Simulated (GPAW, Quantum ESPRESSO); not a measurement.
The O K edge of atom 3 in IrO2 (P4_2/mnm), with 1 Ir at 1.96 Å and 2 Ir at 2.00 Å (distorted trigonal planar, site symmetry m2m), was computed in 2 ways: excited-electron core hole (neutral cell) and no core hole. Program and functional: Quantum ESPRESSO XSpectra, LDA, without spin-orbit coupling, Lorentzian half width 0.3 eV up to 4 eV, rising linearly to 2.5 eV at 25 eV; cells of 6 and 12 atoms (the run without a hole in the smaller).

Each run is counted from its own lowest empty level or Fermi level and scaled to a mean of 1 over its first 20 eV.

```csv
E (eV),run 1,run 2
-2.00,0.06,0.05
-1.25,0.11,0.08
-0.50,0.31,0.15
0.25,1.48,0.44
1.00,0.71,1.00
1.75,0.82,1.81
2.50,1.26,2.53
3.25,1.98,1.93
4.00,2.23,0.86
4.75,1.12,0.50
5.50,0.57,0.44
6.25,0.49,0.58
7.00,0.61,0.85
7.75,0.83,1.26
8.50,1.08,1.52
9.25,1.23,1.46
10.00,1.32,1.35
10.75,1.33,1.22
11.50,1.21,1.13
12.25,1.14,1.10
13.00,1.11,1.03
13.75,1.05,0.91
14.50,0.96,0.79
15.25,0.83,0.69
16.00,0.73,0.63
16.75,0.65,0.58
17.50,0.59,0.55
18.25,0.55,0.54
19.00,0.52,0.54
19.75,0.51,0.57
20.50,0.52,0.59
21.25,0.54,0.61
22.00,0.55,0.62
22.75,0.54,0.62
23.50,0.54,0.62
24.25,0.54,0.63
25.00,0.54,0.64
25.75,0.55,0.65
26.50,0.55,0.65
27.25,0.55,0.65
28.00,0.54,0.66
28.75,0.55,0.67
29.50,0.55,0.68
30.25,0.56,0.70
31.00,0.58,0.72
31.75,0.59,0.74
```

Question: Which run is which?

Run 1: no core hole (area from −2 to 6 eV 8.1, main maxima 0.3 eV (1.51), 3.6 eV (2.33) and 10.4 eV (1.34)). Run 2: excited-electron core hole (neutral cell) (area from −2 to 6 eV 7.4, main maxima 2.7 eV (2.65) and 8.7 eV (1.53)). With each curve scaled to its own mean, the area from −2 to 6 eV with the hole is 7.4 against 8.1, and the centre of weight from −1 to 20 eV moves by -0.1 eV (first and strongest maxima below 20 eV: 0.3 eV (1.51), 3.6 eV (2.33) and 10.4 eV (1.34) without the hole, 2.7 eV (2.65) and 8.7 eV (1.53) with it): the near-edge weight falls against the higher-lying part.

Wall times in the study that this comes from, which may hold more runs than are used here (LDA, IrO2, cutoff 50 Ry), on shared hosts:

| program | run | atoms | k-mesh | core hole | hardware | wall time |
| --- | --- | --- | --- | --- | --- | --- |
| Quantum ESPRESSO's pw.x | SCF | 6 | 6×6×8 | – | 4 MPI ranks of Intel Xeon 6975P-C (Granite Rapids) | 18 s |
| Quantum ESPRESSO's xspectra.x | a stored spectrum broadened anew | 6 | 7×7×9 | – | 1 thread of Intel Xeon 6975P-C (Granite Rapids) | 8.4 s |
| Quantum ESPRESSO's pw.x | SCF | 12 | 6×6×6 | XCH | 4 MPI ranks of Intel Xeon 6975P-C (Granite Rapids) | 65 s |
| Quantum ESPRESSO's xspectra.x | a stored spectrum broadened anew | 12 | 7×7×7 | XCH | 1 thread of Intel Xeon 6975P-C (Granite Rapids) | 7 s |

Each time is that of one step. Some steps read the files of earlier runs, which need not all be listed here.

[Banner, clock and machine lines of the logs are left out without a mark of their own.]

[Logs are printed without paths, hosts, clocks, repeated set-up lines and the standing remarks that a program may print on its own settings, such as how far it seeks lower states.]

[Hosts, paths, dates, database ids (printed as entryN), source tags and the programs' standing remarks are cut or masked in the printed files.]

[Lists of maxima count a maximum above −3 eV only where it reaches 4 % of the highest in the window and stands out from its surroundings by 2 % of it (1.5 % where it reaches 55 %); shoulders and weaker maxima are passed over, and of the rest the first, up to two pre-edge ones and the few strongest are named.]

[This study's Quantum ESPRESSO runs used version 7.5.]
